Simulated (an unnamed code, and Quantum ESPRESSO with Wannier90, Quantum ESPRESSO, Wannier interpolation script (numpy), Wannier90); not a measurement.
**TiAu in the unnamed code and in Quantum ESPRESSO with Wannier90**

Aim: run one cell of TiAu through two programs and see how far the Hall conductivities agree.

Method: PBE, plane waves, spinors with spin–orbit coupling; Wannier interpolation, in the unnamed code, and Quantum ESPRESSO with Wannier90.

This is a report of a sequence of runs, with most program output left out.

### Step 1. The structure

Symmetry: P4/nmm, No. 129, tetragonal system. The conventional cell has a = 3.322 Å, b = 3.322 Å, c = 6.103 Å, α = 90.00°, β = 90.00°, γ = 90.00°. Nearest to Ti lie 5 Au at 2.72 to 3.03 Å and 4 Ti at 2.87 Å. Au has 5 Ti at 2.72 to 3.03 Å and 4 Au at 2.90 Å nearest. Farther neighbours are not listed.

The cell is taken from the Materials Project. The cell comes from a database of computed structures and need not be a phase that has been made.

### Step 2. Self-consistent run, the unnamed code

A spin Hall current needs spin–orbit coupling here, so the states are spinors from the start. The run fixes the density and the energy scale for the windows of the Wannier step. A path through the zone is solved too, as a test for the model.

The input, input.yaml:

```yaml
crystal:
  lattice:
    - [3.32226218, 0.0, 0.0]
    - [0.0, 3.32226218, 0.0]
    - [0.0, 0.0, 6.10292196]
  atoms:
    - { symbol: Ti, position: [0.0, 0.5, 0.86449885] }
    - { symbol: Ti, position: [0.5, 0.0, 0.13550115] }
    - { symbol: Au, position: [0.0, 0.5, 0.36034485] }
    - { symbol: Au, position: [0.5, 0.0, 0.63965515] }
kpoints:
  mp_grid: { grid: [5, 5, 3] }
  band_path:
    path:
      - [0.0, 0.0, 0.0]
      - [0.0, 0.5, 0.0]
      - [0.5, 0.5, 0.0]
      - [0.0, 0.0, 0.0]
      - [0.0, 0.0, 0.5]
      - [0.0, 0.5, 0.5]
    npoints: 15
scf:
  occupations: { method: fermi_dirac, width: 0.05 }
  n_extra_bands: 44
  max_iter: 120
hamiltonian:
  xc: pbe
magnetization:
  noncollinear: true
  spin_orbit: true
output:
  write_bands: true
  eigenvalues: true
checkpoint:
  write: ck
```

Started as:

```
dft run input.yaml --threads 4 --pin off --max-ram 9216MiB --backend cpu --events-out ev --progress --plain --runs-dir out
```

It took 38 s on 4 threads of Arm Neoverse V1, shared host; peak memory 1 GiB; 2.4 min of CPU time.

Numbers from this step:

```
Fermi energy : 17.56 eV
```

The run, held to time reversal, converged; its Fermi energy lies at 17.56 eV on this program's zero.

### Step 3. Wannier functions

The dense sums are done on a tight-binding model made from this coarse mesh. The frozen window covers the Fermi energy, where the model has to be best; the outer window reaches high to give the trial orbitals states to project on.

Trial orbitals: Ti 4s, Ti 4p, Ti 3d, Au 6s, Au 6p and Au 5d (72 spinor functions). The windows are counted from the Fermi energy of the run before: outer to 37.9 eV above it, frozen to 2.0 eV.

input.yaml, the sections that differ from step 2:

```yaml
kpoints:
  mp_grid: { grid: [5, 5, 3] }
checkpoint:
  read: ck
output:
  wannier:
    kmesh: [4, 4, 3]
    projections:
      - { species: Ti, l: s, shell: 4 }
      - { species: Ti, l: p, shell: 4 }
      - { species: Ti, l: d, shell: 3 }
      - { species: Au, l: s, shell: 6 }
      - { species: Au, l: p, shell: 6 }
      - { species: Au, l: d, shell: 5 }
    seedname: w
    disentanglement: { window: [8.62, 55.43], frozen_window: [8.62, 19.56] }
# crystal, scf, hamiltonian, magnetization: as in step 2
```

The job ended after 100 s (4 threads; peak memory 1.7 GiB; 6.2 min of CPU time).

The run wrote the overlaps, projections and energies for the next step.

### Step 4. Sums over the zone

The spin Berry curvature peaks sharply where spin–orbit coupling splits states near the Fermi energy, so the sum is repeated on finer meshes, and a temperature smooths the occupation step.

A script picks the subspace from the projections, lowers the spread by a short descent, and takes spin and orbital operators from the orthonormalised projections. Pairs of states closer than 0.02 eV are damped in the spin and orbital sums (the key broadening serves the optics alone). Meshes are rounded to multiples of the Wannier mesh, and the results are averaged over the point group, which imposes its zeros and equalities. The tops of the windows are set anew from the energies on the Wannier mesh. The key l_leaves_out drops the listed p shells from the orbital operator. 

The input, berry.in:

```
seed = w
model = projections
fermi_energy = 17.55990
temperature = 300
threads = 4
electrons = 30
meshes = 16 16 12  32 32 24  48 48 36
reduce_mesh = true
outer_window = 8.62 54.95
frozen_window = 8.62 19.56
subspace_iterations = 15
spread_steps = 150
start = atomic
l_leaves_out = 3 4 9 10  # p shells of the metals
broadening = 0.1
bands_file = bands.tsv
path = 0 0 0  0 0.5 0  0.5 0.5 0  0 0 0  0 0 0.5  0 0.5 0.5
check_window = 1.5
```

Started as:

```
python berry.py berry.in
```

It took 2.4 min on 4 threads; peak memory 0.91 GiB.

The model follows the run's bands within 1.5 eV of the Fermi energy to 9.6 meV r.m.s. and 70 meV at worst, inside the 50 and 400 meV that were set as limits.

On the meshes from coarse to fine the spin Hall component z:xy at 300 K reads 286, 287 and 291 (hbar/e) S/cm. The last step changes it by about 1 %, so at the Fermi energy the sum has settled for this model.

T = 300 K, mesh [48, 48, 36]. Table of spin Hall conductivity by shift of the Fermi energy, zero at the neutral filling; values in (hbar/e) S/cm:

| shift of the Fermi energy (eV) | z:xy | x:yz | y:zx |
| --- | --- | --- | --- |
| -1.50 | -22.3 | 193 | 213 |
| -1.40 | 91.8 | 229 | 152 |
| -1.30 | 208 | 251 | 139 |
| -1.20 | 243 | 267 | 219 |
| -1.10 | 206 | 295 | 286 |
| -1.00 | 159 | 364 | 383 |
| -0.90 | 114 | 377 | 432 |
| -0.80 | 148 | 118 | 162 |
| -0.65 | 227 | -121 | -75.7 |
| -0.55 | 426 | -183 | -256 |
| -0.45 | 459 | -16.7 | -118 |
| -0.35 | 411 | 53.3 | -51.2 |
| -0.25 | 355 | 78.2 | -11.1 |
| -0.15 | 313 | 84.7 | 43.8 |
| -0.05 | 294 | 73.2 | 54 |
| 0.00 | 291 | 59.8 | 55.6 |
| 0.05 | 287 | 42.8 | 55.5 |
| 0.15 | 252 | 2 | 51.9 |
| 0.25 | 251 | 39.1 | 87.8 |
| 0.35 | 298 | 80.1 | 118 |
| 0.45 | 351 | 97.8 | 136 |
| 0.55 | 384 | 122 | 169 |
| 0.65 | 410 | 68.2 | 132 |
| 0.80 | 467 | 220 | 173 |
| 0.90 | 395 | 329 | 263 |
| 1.00 | 163 | 134 | 31.2 |
| 1.10 | 135 | 132 | -39.9 |
| 1.20 | 115 | 172 | -22 |
| 1.30 | 14.6 | 201 | -2.8 |
| 1.40 | -155 | 223 | 9.9 |
| 1.50 | -106 | 253 | 19.9 |

### Step 5. Self-consistent run, Quantum ESPRESSO

The second program starts from the same cell.

The input, scf.in:

```
&control
  calculation = 'scf', prefix = 'w', outdir = './tmp', pseudo_dir = './pseudo'
/
&system
  ibrav = 0, nat = 4, ntyp = 2
  ecutwfc = 63
  occupations = 'smearing', smearing = 'fd', degauss = 0.003675
  nbnd = 107
  noncolin = .true., lspinorb = .true.
/
&electrons
  conv_thr = 1e-09, mixing_beta = 0.4, mixing_mode = 'plain', electron_maxstep = 100
/
CELL_PARAMETERS angstrom
 3.32226218 0.00000000 0.00000000
 0.00000000 3.32226218 0.00000000
 0.00000000 0.00000000 6.10292196
ATOMIC_SPECIES
 Ti 1.0 Ti.upf
 Au 1.0 Au.upf
ATOMIC_POSITIONS crystal
 Ti 0.00000000 0.50000000 0.86449885
 Ti 0.50000000 0.00000000 0.13550115
 Au 0.00000000 0.50000000 0.36034485
 Au 0.50000000 0.00000000 0.63965515
K_POINTS automatic
 5 5 3 0 0 0
```

Started as:

```
OMP_NUM_THREADS=1 mpirun -n 4 pw.x -nk 4 -in scf.in > scf.out
```

Read from the output:

- Fermi energy: 17.61 eV

The run, held to time reversal, converged; its Fermi energy lies at 17.61 eV on this program's zero.

### Step 6. States on the Wannier mesh

This interface needs every point of a uniform mesh, without symmetry, and many empty states for the outer window.

The input, nscf.in:

```
&control
  calculation = 'nscf', prefix = 'w', outdir = './tmp', pseudo_dir = './pseudo', verbosity = 'low'
/
&system
  ibrav = 0, nat = 4, ntyp = 2
  ecutwfc = 63
  occupations = 'smearing', smearing = 'fd', degauss = 0.003675
  nbnd = 178
  noncolin = .true., lspinorb = .true.
  nosym = .true., noinv = .true.
/
&electrons
  conv_thr = 1e-09, mixing_beta = 0.4, mixing_mode = 'plain', electron_maxstep = 100, diago_full_acc = .true.
/
CELL_PARAMETERS angstrom
 3.32226218 0.00000000 0.00000000
 0.00000000 3.32226218 0.00000000
 0.00000000 0.00000000 6.10292196
ATOMIC_SPECIES
 Ti 1.0 Ti.upf
 Au 1.0 Au.upf
ATOMIC_POSITIONS crystal
 Ti 0.00000000 0.50000000 0.86449885
 Ti 0.50000000 0.00000000 0.13550115
 Au 0.00000000 0.50000000 0.36034485
 Au 0.50000000 0.00000000 0.63965515
K_POINTS crystal
48
 0.0000000000 0.0000000000 0.0000000000 0.02083333
 0.0000000000 0.0000000000 0.3333333333 0.02083333
 0.0000000000 0.0000000000 0.6666666667 0.02083333
 ... (the rest of the uniform mesh)
```

Started as:

```
OMP_NUM_THREADS=1 mpirun -n 4 pw.x -nk 4 -in nscf.in > nscf.out
```

### Step 7. Overlaps, projections and spin matrices

Overlaps between neighbouring points give spreads and the position operator; the spin matrices serve the spin current.

The input, pw2wan.in:

```
&inputpp
  outdir = './tmp', prefix = 'w', seedname = 'w'
  write_mmn = .true., write_amn = .true., write_spn = .true., spn_formatted = .true.
/
```

Started as:

```
OMP_NUM_THREADS=1 mpirun -n 4 pw2wannier90.x -in pw2wan.in > pw2wannier90.out
```

### Step 8. Wannier90

The subspace is chosen for smoothness across the zone with the frozen states kept; with no localisation steps the functions are the projections of the trial orbitals on that subspace.

The input, w.win:

```
num_wann = 72
num_bands = 146
exclude_bands = 1-32
dis_win_max = 57.32
dis_froz_max = 19.61
dis_num_iter = 40
dis_conv_tol = 1e-7
dis_mix_ratio = 0.8
num_iter = 0
conv_tol = 1e-6
conv_window = 4
num_print_cycles = 50
guiding_centres = true
spinors = true
spn_formatted = true
write_u_matrices = true
begin projections
f=0.000000,0.500000,0.864499:s;p;d
f=0.500000,0.000000,0.135501:s;p;d
f=0.000000,0.500000,0.360345:s;p;d
f=0.500000,0.000000,0.639655:s;p;d
end projections
begin unit_cell_cart
ang
 3.32226218 0.00000000 0.00000000
 0.00000000 3.32226218 0.00000000
 0.00000000 0.00000000 6.10292196
end unit_cell_cart
begin atoms_frac
Ti 0.00000000 0.50000000 0.86449885
Ti 0.50000000 0.00000000 0.13550115
Au 0.00000000 0.50000000 0.36034485
Au 0.50000000 0.00000000 0.63965515
end atoms_frac
mp_grid = 4 4 3
begin kpoints
 0.0000000000 0.0000000000 0.0000000000
 0.0000000000 0.0000000000 0.3333333333
 0.0000000000 0.0000000000 0.6666666667
 ... (the rest of the uniform mesh)
end kpoints
```

Started as:

```
OMP_NUM_THREADS=1 mpirun -n 4 wannier90.x w > wannier90.out
```

Wannier90's subspace iteration was stopped at its cap, which is common practice; the check of the interpolation is the first test of the model.

Numbers from this step:

- gauge-invariant spread: 55.53 Å²
- diagonal spread: 0.006225 Å²
- off-diagonal spread: 40.43 Å²
- total spread: 95.97 Å²

Interpolated by postw90 (geninterp) along a path through the zone, the model misses the run's bands near the Fermi energy by 9.8 meV r.m.s. (62 meV at most).

### Step 9. Sums over the zone

The same sums are made on Wannier90's model.

A script takes Wannier90's subspace and gauge as they are, with no iterations of its own, and reads the exact spin matrices. Pairs of states closer than 0.02 eV are damped in the spin and orbital sums (the key broadening serves the optics alone). Meshes are rounded to multiples of the Wannier mesh, and the results are averaged over the point group, which imposes its zeros and equalities. The key l_leaves_out drops the listed p shells from the orbital operator. 

The input, berry.in:

```
seed = w
model = wannier90
reduce_mesh = true
fermi_energy = 17.60576
temperature = 300
threads = 4
electrons = 30
meshes = 16 16 12  32 32 24  48 48 36
outer_window = 8.61 57.32
frozen_window = 8.61 19.61
l_leaves_out = 2 5 8 11  # p shells of the metals
broadening = 0.1
```

Started as:

```
python berry.py berry.in
```

Run time: 82 s. Hardware: 4 threads; peak memory 0.94 GiB; 5.2 min of CPU time.

The model follows the run's bands within 1.5 eV of the Fermi energy to 9.8 meV r.m.s. and 62 meV at worst, inside the 50 and 400 meV that were set as limits.

On the meshes from coarse to fine the spin Hall component z:xy at 300 K reads 286, 289 and 288 (hbar/e) S/cm. The last step changes it by under 1 %, so at the Fermi energy the sum has settled for this model.

### Step 10. Side by side

Potentials: PAW in the unnamed code, norm-conserving in Quantum ESPRESSO. Cutoffs 420 and 857.2 eV, self-consistent meshes 5×5×3 and 5×5×3, smearing 0.05 and 0.05 eV.

| quantity | unnamed code | Quantum ESPRESSO |
| --- | --- | --- |
| spin Hall conductivity ((hbar/e) S/cm) | 291 | 288 |
| miss along the path near the Fermi energy, r.m.s. (eV) | 0.009575 | 0.0098 |

The runs together, line y:zx. The spin Hall conductivity, y:zx by shift of the Fermi energy, zero at the neutral filling; values in (hbar/e) S/cm:

| shift of the Fermi energy (eV) | unnamed code | Quantum ESPRESSO |
| --- | --- | --- |
| -1.50 | 213 | 209 |
| -1.35 | 127 | 121 |
| -1.20 | 219 | 206 |
| -1.05 | 324 | 328 |
| -0.95 | 438 | 446 |
| -0.80 | 162 | 142 |
| -0.65 | -75.7 | -86.4 |
| -0.50 | -195 | -136 |
| -0.35 | -51.2 | -48.8 |
| -0.20 | 25 | 29 |
| -0.05 | 54 | 48.9 |
| 0.00 | 55.6 | 46.2 |
| 0.05 | 55.5 | 40.3 |
| 0.20 | 65.6 | 48.8 |
| 0.35 | 118 | 109 |
| 0.50 | 148 | 145 |
| 0.65 | 132 | 133 |
| 0.80 | 173 | 190 |
| 0.95 | 149 | 181 |
| 1.05 | -26.2 | -22.8 |
| 1.20 | -22 | -21.7 |
| 1.35 | 6.7 | 3.7 |
| 1.50 | 19.9 | 14.3 |

### Step 11. By hand

The volume an atom is 16.84 Å³, and its cube root, d = 2.56 Å, serves as a length scale. One conductance quantum over that length gives (e²/h)/d = 3.874×10⁻⁵ S / 2.56×10⁻⁸ cm = 1513 S/cm. The computed 288 (ħ/e) × S/cm is 0.19 of that. For a sample with a resistivity of 50 μΩ cm (σ = 2×10⁴ S/cm, a value assumed for the example) the spin Hall angle, θ = (2e/ħ) σ_s/σ, would be 2 × 288/20000 = 2.9 %; authors who leave out the factor 2 quote half of that.

### Step 12. Outcome

```
spin Hall conductivity, unnamed          : 291 (hbar/e) S/cm
spin Hall conductivity, Quantum ESPRESSO : 288 (hbar/e) S/cm
```

The spin Hall conductivities, 291 and 288, differ by 1.0 % of the larger. Along the transition series the intrinsic spin Hall conductivity tends to be negative up to about seven s and d electrons an atom and positive beyond, following the sign of L·S. This crystal has 7.5, near the change of sign. Over the scan the two curves (y:zx) lie furthest apart at a shift of -0.50 eV (-195 against -136), which is 13 % of the larger curve's peak. Both models are summed by one script on like meshes, so this tests the states and the Wannier functions, not the sum. The spin operators differ too: projected for the unnamed code, exact for Quantum ESPRESSO. Only the intrinsic part is computed; wherever there are carriers, scattering adds side-jump and skew parts of either sign. The cell comes from a database of computed structures and need not be a phase that has been made.

[Logs and program files are shortened in this print: banners, set-up blocks, solver, clock and traceback lines can be left out without a mark of their own.]

[Logs are printed without paths, hosts, clocks, repeated set-up lines and the standing remarks that a program may print on its own settings, such as how far it seeks lower states.]

[Hosts, paths, dates, database ids (printed as entryN), source tags and the programs' standing remarks are cut or masked in the printed files.]

[Where a cell is said to come from a database of computed structures, the database is the Materials Project.]

[Lattice constants of own cells that a recipe calls measured were typed without a cited source.]

[This study's Quantum ESPRESSO runs used version 7.5.]
